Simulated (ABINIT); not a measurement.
# KBr (Fm-3m): a self-consistent loop beyond G0W0, cycle by cycle, part 2 of 3

Aim: iterate the self-energy on KBr (Fm-3m) and follow the gap from cycle to cycle.

ABINIT 10.8.3; PBE and many-body steps on it, plane waves. Known limits of the many-body steps: not at the basis limit; no spin-orbit coupling.

So far. Step 4 (G0W0): The gap on the mesh goes from 4.44 eV to 6.90 eV, a correction of +2.47 eV. Step 5 (QSGW, cycle 1): Against G0W0 in ABINIT (4×4×4 mesh, 171 bands, screening to 163.3 eV, Godby-Needs plasmon pole), the gap moves by +0.522 eV.

### 6. Screening, 4×4×4 mesh, 171 bands, screening to 163.3 eV

This step: RPA screening on PBE, plane waves, norm-conserving pseudopotentials.

run.abi

```
acell 3*1.0 Angstrom
rprim 
  0.000000000000 3.300000000000 3.300000000000
  3.300000000000 0.000000000000 3.300000000000
  3.300000000000 3.300000000000 0.000000000000
ntypat 2
znucl 19 35
natom 2
typat 1 2
xred 
  0.000000000000 0.000000000000 0.000000000000
  0.500000000000 0.500000000000 0.500000000000
pp_dirpath "pseudos"
pseudos "K.upf, Br.upf"
ecut 33
ngkpt 4 4 4
nshiftk 1
shiftk 0 0 0
kptopt 1
chksymbreak 0
istwfk *1
occopt 1
irdwfk 1
optdriver 3
nband 171
ecuteps 6
inclvkb 2
awtr 1
symchi 1
gwcalctyp 28
mbpt_sciss 3.245 eV
nqptdm 1
qptdm 
  0 0 0
indata_prefix "in"
outdata_prefix "out"
tmpdata_prefix "tmp"
```

Run with:

```sh
$ OMP_NUM_THREADS=1 mpirun -n 4 abinit run.abi > log
```

What it wrote:

```text
.Version 10.8.3 of ABINIT. v10.8.2 released Aug 2026.

 Symmetries : space group Fm -3 m (#225); Bravais cF (face-center cubic)
[... echo of the input left out ...]
== DATASET  1 ==================================================================
-   mpi_nproc: 4, omp_nthreads: 1 (-1 if OMP is not activated)

--- !DatasetInfo
iteration_state: {dtset: 1, }
dimensions: {natom: 2, nkpt: 8, mband: 171, nsppol: 1, nspinor: 1, nspden: 1, mpw: 4477, }
cutoff_energies: {ecut:  33.0, pawecutdg:  -1.0, }
electrons: {nelect:   1.60000000E+01, charge:   0.00000000E+00, occopt:   1.00000000E+00, tsmear:   1.00000000E-02, }

 SCREENING: Calculation of the susceptibility and dielectric matrices

 Based on a program developped by R.W. Godby, V. Olevano, G. Onida, and L. Reining.
 Incorporated in ABINIT by V. Olevano, G.-M. Rignanese, and M. Torrent.
.Using double precision arithmetic ; gwpc =  8

[... cell and pseudopotentials left out ...]
--------------------------------------------------------------------------------

 ==== K-mesh for the wavefunctions ====
 Number of points in the irreducible wedge :     8
[... list of points left out ...]
 Together with 48 symmetry operations and time-reversal symmetry
 yields    64 points in the full Brillouin Zone.

 ==== Q-mesh for the screening function ====
 Number of points in the irreducible wedge :     8
[... list of points left out ...]
 Together with 48 symmetry operations and time-reversal symmetry
 yields    64 points in the full Brillouin Zone.

 setmesh: FFT mesh size selected  =    36x   36x   36
          total number of points  =        46656

 vcoul_init : cutoff-mode = AUXILIARY_FUNCTION
 q-points for optical limit:   1
     1)      0.000010    0.000020    0.000030

 Dielectric matrix will be calculated only for some
 selected q points provided by the user through the input variables
 nqptdm and qptdm

- screening: taking advantage of time-reversal symmetry
- Maximum band index for partially occupied states nbvw = 8
- Remaining bands to be divided among processors   nbcw = 163
- Number of bands treated by each node ~40

 rdqps: reading QP wavefunctions of the previous step
        looking for file in_QPS
 file not found, 1st iteration initialized with KS eigenelements

 screening : performing a first self-consistency
 update of the energies in W by a scissor operator
 applying a scissor operator of [eV] :   3.245

 Number of electrons calculated from density =   16.0000; Expected =   16.0000
 average of density, n =  0.032988
 r_s =    1.9343
 omega_plasma =   17.5199 [eV]

 calculating chi0 at frequencies [eV] :
  1    0.000000E+00    0.000000E+00
  2    0.000000E+00    1.751989E+01

--------------------------------------------------------------------------------
  q-point number  1        q = ( 0.000000, 0.000000, 0.000000) [r.l.u.]
--------------------------------------------------------------------------------
[... chi0 elements left out ...]
 For q-point:  0.000010 0.000020 0.000030
  dielectric constant =   2.0537
  dielectric constant without local fields =   2.3713

  Average fulfillment of the sum rule on Im[epsilon] for q-point    1 :     90.90  [%]
[... wings left out ...]
== END DATASET(S) ==============================================================
================================================================================

 -outvars: echo values of variables after computation  --------
           etotal      0.0000000000E+00
            nband         171
             nkpt           8
          spgroup         225
 [... the other variables as echoed above ...]

 Calculation completed.
```

It took 9.3 s on 4 MPI ranks of Arm Neoverse V1, shared host; peak memory 1.6 GiB.

This step gave:

- ε∞ with local fields, on this mesh, along the program's q direction: 2.054
- the same without local fields: 2.371
- plasma frequency: 17.52 eV
- plane waves in the screening matrix: 331

This screening uses the functional's bands under a rigid shift, the mean opening of the cycle before.

### 7. Screening, 4×4×4 mesh, 171 bands, screening to 163.3 eV

This step: RPA screening on PBE from quasiparticle energies and orbitals, plane waves, norm-conserving pseudopotentials.

Edit run.abi of step 6 so:

```diff
@@ -29,7 +29,13 @@
 symchi 1
+irdqps 1
 gwcalctyp 28
-mbpt_sciss 3.245 eV
-nqptdm 1
+nqptdm 7
 qptdm 
-  0 0 0
+  0.2500000000 0.0000000000 0.0000000000
+  0.5000000000 0.0000000000 0.0000000000
+  0.2500000000 0.2500000000 0.0000000000
+  0.5000000000 0.2500000000 0.0000000000
+  -0.2500000000 0.2500000000 0.0000000000
+  0.5000000000 0.5000000000 0.0000000000
+  -0.2500000000 0.5000000000 0.2500000000
 indata_prefix "in"
```

mrgscr.stdin

```
2
merged
q0_SCR
out_SCR
1
```

Run with:

```sh
$ OMP_NUM_THREADS=1 mpirun -n 4 abinit run.abi > log; mrgscr < mrgscr.stdin
```

What it wrote:

```text
.Version 10.8.3 of ABINIT. v10.8.2 released Aug 2026.

 Symmetries : space group Fm -3 m (#225); Bravais cF (face-center cubic)
[... echo of the input left out ...]
== DATASET  1 ==================================================================
-   mpi_nproc: 4, omp_nthreads: 1 (-1 if OMP is not activated)

--- !DatasetInfo
iteration_state: {dtset: 1, }
dimensions: {natom: 2, nkpt: 8, mband: 171, nsppol: 1, nspinor: 1, nspden: 1, mpw: 4477, }
cutoff_energies: {ecut:  33.0, pawecutdg:  -1.0, }
[...]
q-point number  1        q = ( 0.250000, 0.000000, 0.000000) [r.l.u.]
--------------------------------------------------------------------------------
[... chi0 elements left out ...]
  Average fulfillment of the sum rule on Im[epsilon] for q-point    2 :    104.46  [%]

--------------------------------------------------------------------------------
  q-point number  2        q = ( 0.500000, 0.000000, 0.000000) [r.l.u.]
--------------------------------------------------------------------------------
[... chi0 elements left out ...]
  Average fulfillment of the sum rule on Im[epsilon] for q-point    3 :     97.95  [%]

 [... 5 further q-points ...]
```

Wall time 56 s (4 MPI ranks); peak memory 1.6 GiB; 3.7 min of CPU time.

Numbers from this step:

- plasma frequency: 17.52 eV
- plane waves in the screening matrix: 331

This screening reads the quasiparticle levels of the cycle before.

### 8. QSGW, cycle 2

The corrected levels of the last cycle go back in.

This step: QSGW on PBE, plane waves, norm-conserving pseudopotentials.

Edit run.abi of step 7 so:

```diff
@@ -23,12 +23,10 @@
 irdwfk 1
-optdriver 3
+optdriver 4
 nband 171
-ecuteps 6
-inclvkb 2
-awtr 1
-symchi 1
-irdqps 1
 gwcalctyp 28
-nqptdm 7
-qptdm 
+ecutsigx 33
+symsigma 0
+nkptgw 8
+kptgw 
+  0.0000000000 0.0000000000 0.0000000000
   0.2500000000 0.0000000000 0.0000000000
@@ -40,2 +38,16 @@
   -0.2500000000 0.5000000000 0.2500000000
+bdgw 
+  1 15
+  1 15
+  1 15
+  1 15
+  1 15
+  1 15
+  1 15
+  1 15
+ecuteps 6
+irdscr 1
+ppmodel 1
+irdqps 1
+rhoqpmix 0.3
 indata_prefix "in"
```

Run with:

```sh
$ OMP_NUM_THREADS=1 mpirun -n 4 abinit run.abi > log
```

What it wrote:

```text
.Version 10.8.3 of ABINIT. v10.8.2 released Aug 2026.

 Symmetries : space group Fm -3 m (#225); Bravais cF (face-center cubic)
[... echo of the input left out ...]
== DATASET  1 ==================================================================
-   mpi_nproc: 4, omp_nthreads: 1 (-1 if OMP is not activated)

--- !DatasetInfo
iteration_state: {dtset: 1, }
dimensions: {natom: 2, nkpt: 8, mband: 171, nsppol: 1, nspinor: 1, nspden: 1, mpw: 4477, }
cutoff_energies: {ecut:  33.0, pawecutdg:  -1.0, }
[...]
.  kptgw no:  3; Maximum DeltaE = (  -5.885  -0.008) for band index:  1
[...]
.  kptgw no:  7; Maximum DeltaE = (  -6.225  -0.025) for band index:  1
.  kptgw no:  8; Maximum DeltaE = (  -6.201  -0.029) for band index:  1

== END DATASET(S) ==============================================================
================================================================================

 -outvars: echo values of variables after computation  --------
           etotal      0.0000000000E+00
            nband         171
             nkpt           8
          spgroup         225
 [... the other variables as echoed above ...]

 Calculation completed.
```

Run time: 12 min. Hardware: 4 MPI ranks; peak memory 2 GiB; 48 min of CPU time.

This step gave:

```
quasiparticle gap on the mesh                         : 7.894 eV
gap of the density functional on the mesh             : 4.436 eV
k of the valence top                                  : 0, 0, 0
k of the conduction bottom                            : 0, 0, 0
least direct quasiparticle gap on the computed points : 7.894 eV
```

Against the cycle before, the gap moves by +0.467 eV.

### 9. Screening, 4×4×4 mesh, 171 bands, screening to 163.3 eV

This step: RPA screening on PBE, plane waves, norm-conserving pseudopotentials.

run.abi

```
acell 3*1.0 Angstrom
rprim 
  0.000000000000 3.300000000000 3.300000000000
  3.300000000000 0.000000000000 3.300000000000
  3.300000000000 3.300000000000 0.000000000000
ntypat 2
znucl 19 35
natom 2
typat 1 2
xred 
  0.000000000000 0.000000000000 0.000000000000
  0.500000000000 0.500000000000 0.500000000000
pp_dirpath "pseudos"
pseudos "K.upf, Br.upf"
ecut 33
ngkpt 4 4 4
nshiftk 1
shiftk 0 0 0
kptopt 1
chksymbreak 0
istwfk *1
occopt 1
irdwfk 1
optdriver 3
nband 171
ecuteps 6
inclvkb 2
awtr 1
symchi 1
gwcalctyp 28
mbpt_sciss 3.702 eV
nqptdm 1
qptdm 
  0 0 0
indata_prefix "in"
outdata_prefix "out"
tmpdata_prefix "tmp"
```

What it wrote:

```text
.Version 10.8.3 of ABINIT. v10.8.2 released Aug 2026.

 Symmetries : space group Fm -3 m (#225); Bravais cF (face-center cubic)
[... echo of the input left out ...]
== DATASET  1 ==================================================================
-   mpi_nproc: 4, omp_nthreads: 1 (-1 if OMP is not activated)

--- !DatasetInfo
iteration_state: {dtset: 1, }
dimensions: {natom: 2, nkpt: 8, mband: 171, nsppol: 1, nspinor: 1, nspden: 1, mpw: 4477, }
cutoff_energies: {ecut:  33.0, pawecutdg:  -1.0, }
[...]
[... chi0 elements left out ...]
 For q-point:  0.000010 0.000020 0.000030
  dielectric constant =   2.0219
  dielectric constant without local fields =   2.3243

  Average fulfillment of the sum rule on Im[epsilon] for q-point    1 :     92.12  [%]
[... wings left out ...]
== END DATASET(S) ==============================================================
================================================================================

 -outvars: echo values of variables after computation  --------
           etotal      0.0000000000E+00
            nband         171
             nkpt           8
          spgroup         225
 [... the other variables as echoed above ...]

 Calculation completed.
```

Run time: 9.4 s. Hardware: 4 MPI ranks; peak memory 1.6 GiB; 37 s of CPU time.

Numbers from this step:

```
ε∞ with local fields, on this mesh, along the program's q direction : 2.022
the same without local fields                                       : 2.324
plasma frequency                                                    : 17.52 eV
plane waves in the screening matrix                                 : 331
```

This screening uses the functional's bands under a rigid shift, the mean opening of the cycle before.

### 10. Screening, 4×4×4 mesh, 171 bands, screening to 163.3 eV

This step: RPA screening on PBE from quasiparticle energies and orbitals, plane waves, norm-conserving pseudopotentials.

Edit run.abi of step 9 so:

```diff
@@ -29,7 +29,13 @@
 symchi 1
+irdqps 1
 gwcalctyp 28
-mbpt_sciss 3.702 eV
-nqptdm 1
+nqptdm 7
 qptdm 
-  0 0 0
+  0.2500000000 0.0000000000 0.0000000000
+  0.5000000000 0.0000000000 0.0000000000
+  0.2500000000 0.2500000000 0.0000000000
+  0.5000000000 0.2500000000 0.0000000000
+  -0.2500000000 0.2500000000 0.0000000000
+  0.5000000000 0.5000000000 0.0000000000
+  -0.2500000000 0.5000000000 0.2500000000
 indata_prefix "in"
```

mrgscr.stdin is that of step 7.

Run with:

```sh
$ OMP_NUM_THREADS=1 mpirun -n 4 abinit run.abi > log; mrgscr < mrgscr.stdin
```

What it wrote:

```text
.Version 10.8.3 of ABINIT. v10.8.2 released Aug 2026.

 Symmetries : space group Fm -3 m (#225); Bravais cF (face-center cubic)
[... echo of the input left out ...]
== DATASET  1 ==================================================================
-   mpi_nproc: 4, omp_nthreads: 1 (-1 if OMP is not activated)

--- !DatasetInfo
iteration_state: {dtset: 1, }
dimensions: {natom: 2, nkpt: 8, mband: 171, nsppol: 1, nspinor: 1, nspden: 1, mpw: 4477, }
cutoff_energies: {ecut:  33.0, pawecutdg:  -1.0, }
[...]
q-point number  1        q = ( 0.250000, 0.000000, 0.000000) [r.l.u.]
--------------------------------------------------------------------------------
[... chi0 elements left out ...]
  Average fulfillment of the sum rule on Im[epsilon] for q-point    2 :    106.11  [%]

--------------------------------------------------------------------------------
  q-point number  2        q = ( 0.500000, 0.000000, 0.000000) [r.l.u.]
--------------------------------------------------------------------------------
[... chi0 elements left out ...]
  Average fulfillment of the sum rule on Im[epsilon] for q-point    3 :     99.73  [%]

 [... 5 further q-points ...]
```

Run time: 57 s. Hardware: 4 MPI ranks; peak memory 1.6 GiB.

This step gave:

```yaml
plasma_frequency: 17.52 eV
plane_waves_in_the_screening_matrix: 331
```

This screening reads the quasiparticle levels of the cycle before.

### 11. QSGW, cycle 3

This step: QSGW on PBE, plane waves, norm-conserving pseudopotentials.

Edit run.abi of step 10 so:

```diff
@@ -23,12 +23,10 @@
 irdwfk 1
-optdriver 3
+optdriver 4
 nband 171
-ecuteps 6
-inclvkb 2
-awtr 1
-symchi 1
-irdqps 1
 gwcalctyp 28
-nqptdm 7
-qptdm 
+ecutsigx 33
+symsigma 0
+nkptgw 8
+kptgw 
+  0.0000000000 0.0000000000 0.0000000000
   0.2500000000 0.0000000000 0.0000000000
@@ -40,2 +38,16 @@
   -0.2500000000 0.5000000000 0.2500000000
+bdgw 
+  1 15
+  1 15
+  1 15
+  1 15
+  1 15
+  1 15
+  1 15
+  1 15
+ecuteps 6
+irdscr 1
+ppmodel 1
+irdqps 1
+rhoqpmix 0.3
 indata_prefix "in"
```

Run with:

```sh
$ OMP_NUM_THREADS=1 mpirun -n 4 abinit run.abi > log
```

What it wrote:

```text
.Version 10.8.3 of ABINIT. v10.8.2 released Aug 2026.

 Symmetries : space group Fm -3 m (#225); Bravais cF (face-center cubic)
[... echo of the input left out ...]
== DATASET  1 ==================================================================
-   mpi_nproc: 4, omp_nthreads: 1 (-1 if OMP is not activated)

--- !DatasetInfo
iteration_state: {dtset: 1, }
dimensions: {natom: 2, nkpt: 8, mband: 171, nsppol: 1, nspinor: 1, nspden: 1, mpw: 4477, }
cutoff_energies: {ecut:  33.0, pawecutdg:  -1.0, }
[...]
.  kptgw no:  3; Maximum DeltaE = (   1.893  -1.831) for band index:  1
[...]
.  kptgw no:  7; Maximum DeltaE = (   2.589  -1.877) for band index:  1
.  kptgw no:  8; Maximum DeltaE = (   2.374  -1.957) for band index:  1

== END DATASET(S) ==============================================================
================================================================================

 -outvars: echo values of variables after computation  --------
           etotal      0.0000000000E+00
            nband         171
             nkpt           8
          spgroup         225
 [... the other variables as echoed above ...]

 Calculation completed.
```

Elapsed: 12 min, on 4 MPI ranks; peak memory 2 GiB.

This step gave:

```yaml
quasiparticle_gap_on_the_mesh: 8.036 eV
gap_of_the_density_functional_on_the_mesh: 4.436 eV
k_of_the_valence_top: 0, 0, 0
k_of_the_conduction_bottom: 0, 0, 0
least_direct_quasiparticle_gap_on_the_computed_points: 8.036 eV
```

Against the cycle before, the gap moves by +0.142 eV.

### 12. Screening, 4×4×4 mesh, 171 bands, screening to 163.3 eV

This step: RPA screening on PBE, plane waves, norm-conserving pseudopotentials.

run.abi

```
acell 3*1.0 Angstrom
rprim 
  0.000000000000 3.300000000000 3.300000000000
  3.300000000000 0.000000000000 3.300000000000
  3.300000000000 3.300000000000 0.000000000000
ntypat 2
znucl 19 35
natom 2
typat 1 2
xred 
  0.000000000000 0.000000000000 0.000000000000
  0.500000000000 0.500000000000 0.500000000000
pp_dirpath "pseudos"
pseudos "K.upf, Br.upf"
ecut 33
ngkpt 4 4 4
nshiftk 1
shiftk 0 0 0
kptopt 1
chksymbreak 0
istwfk *1
occopt 1
irdwfk 1
optdriver 3
nband 171
ecuteps 6
inclvkb 2
awtr 1
symchi 1
gwcalctyp 28
mbpt_sciss 3.834 eV
nqptdm 1
qptdm 
  0 0 0
indata_prefix "in"
outdata_prefix "out"
tmpdata_prefix "tmp"
```

What it wrote:

```text
.Version 10.8.3 of ABINIT. v10.8.2 released Aug 2026.

 Symmetries : space group Fm -3 m (#225); Bravais cF (face-center cubic)
[... echo of the input left out ...]
== DATASET  1 ==================================================================
-   mpi_nproc: 4, omp_nthreads: 1 (-1 if OMP is not activated)

--- !DatasetInfo
iteration_state: {dtset: 1, }
dimensions: {natom: 2, nkpt: 8, mband: 171, nsppol: 1, nspinor: 1, nspden: 1, mpw: 4477, }
cutoff_energies: {ecut:  33.0, pawecutdg:  -1.0, }
[...]
[... chi0 elements left out ...]
 For q-point:  0.000010 0.000020 0.000030
  dielectric constant =   2.0131
  dielectric constant without local fields =   2.3114

  Average fulfillment of the sum rule on Im[epsilon] for q-point    1 :     92.47  [%]
[... wings left out ...]
== END DATASET(S) ==============================================================
================================================================================

 -outvars: echo values of variables after computation  --------
           etotal      0.0000000000E+00
            nband         171
             nkpt           8
          spgroup         225
 [... the other variables as echoed above ...]

 Calculation completed.
```

Run time: 9.5 s. Hardware: 4 MPI ranks; peak memory 1.6 GiB; 38 s of CPU time.

Numbers from this step:

* ε∞ with local fields, on this mesh, along the program's q direction: 2.013
* the same without local fields: 2.311
* plasma frequency: 17.52 eV
* plane waves in the screening matrix: 331

This screening uses the functional's bands under a rigid shift, the mean opening of the cycle before.

### 13. Screening, 4×4×4 mesh, 171 bands, screening to 163.3 eV

This step: RPA screening on PBE from quasiparticle energies and orbitals, plane waves, norm-conserving pseudopotentials.

Edit run.abi of step 12 so:

```diff
@@ -29,7 +29,13 @@
 symchi 1
+irdqps 1
 gwcalctyp 28
-mbpt_sciss 3.834 eV
-nqptdm 1
+nqptdm 7
 qptdm 
-  0 0 0
+  0.2500000000 0.0000000000 0.0000000000
+  0.5000000000 0.0000000000 0.0000000000
+  0.2500000000 0.2500000000 0.0000000000
+  0.5000000000 0.2500000000 0.0000000000
+  -0.2500000000 0.2500000000 0.0000000000
+  0.5000000000 0.5000000000 0.0000000000
+  -0.2500000000 0.5000000000 0.2500000000
 indata_prefix "in"
```

mrgscr.stdin is that of step 10.

Run with:

```sh
$ OMP_NUM_THREADS=1 mpirun -n 4 abinit run.abi > log; mrgscr < mrgscr.stdin
```

What it wrote:

```text
.Version 10.8.3 of ABINIT. v10.8.2 released Aug 2026.

 Symmetries : space group Fm -3 m (#225); Bravais cF (face-center cubic)
[... echo of the input left out ...]
== DATASET  1 ==================================================================
-   mpi_nproc: 4, omp_nthreads: 1 (-1 if OMP is not activated)

--- !DatasetInfo
iteration_state: {dtset: 1, }
dimensions: {natom: 2, nkpt: 8, mband: 171, nsppol: 1, nspinor: 1, nspden: 1, mpw: 4477, }
cutoff_energies: {ecut:  33.0, pawecutdg:  -1.0, }
[...]
q-point number  1        q = ( 0.250000, 0.000000, 0.000000) [r.l.u.]
--------------------------------------------------------------------------------
[... chi0 elements left out ...]
  Average fulfillment of the sum rule on Im[epsilon] for q-point    2 :    106.35  [%]

--------------------------------------------------------------------------------
  q-point number  2        q = ( 0.500000, 0.000000, 0.000000) [r.l.u.]
--------------------------------------------------------------------------------
[... chi0 elements left out ...]
  Average fulfillment of the sum rule on Im[epsilon] for q-point    3 :     99.79  [%]

 [... 5 further q-points ...]
```

Run time: 55 s. Hardware: 4 MPI ranks; peak memory 1.6 GiB; 3.7 min of CPU time.

Numbers from this step:

| Property | Result |
| --- | --- |
| plasma frequency | 17.52 eV |
| plane waves in the screening matrix | 331 |

This screening reads the quasiparticle levels of the cycle before.

(Continued in part 3 of 3.)

[Paths, hosts, dates, memory and timing lines, banners, echoed tables and standing remarks are left out of the program output.]

[Logs are printed without paths, hosts, clocks, repeated set-up lines and the standing remarks that a program may print on its own settings, such as how far it seeks lower states.]

[Runs of the session that timed out or met a known fault of the program may be left out.]

[Hosts, paths, dates, database ids (printed as entryN), source tags and the programs' standing remarks are cut or masked in the printed files.]

[G0W0 gaps are taken among the corrected bands and points alone; a level outside them can change the order at an edge.]

[Where the unnamed code stands beside ABINIT at settings called matched, ABINIT's density can come from a denser mesh and the files from another edition; pairs whose starting gaps differed by over 0.03 eV were left out, so agreement reads better than it is.]
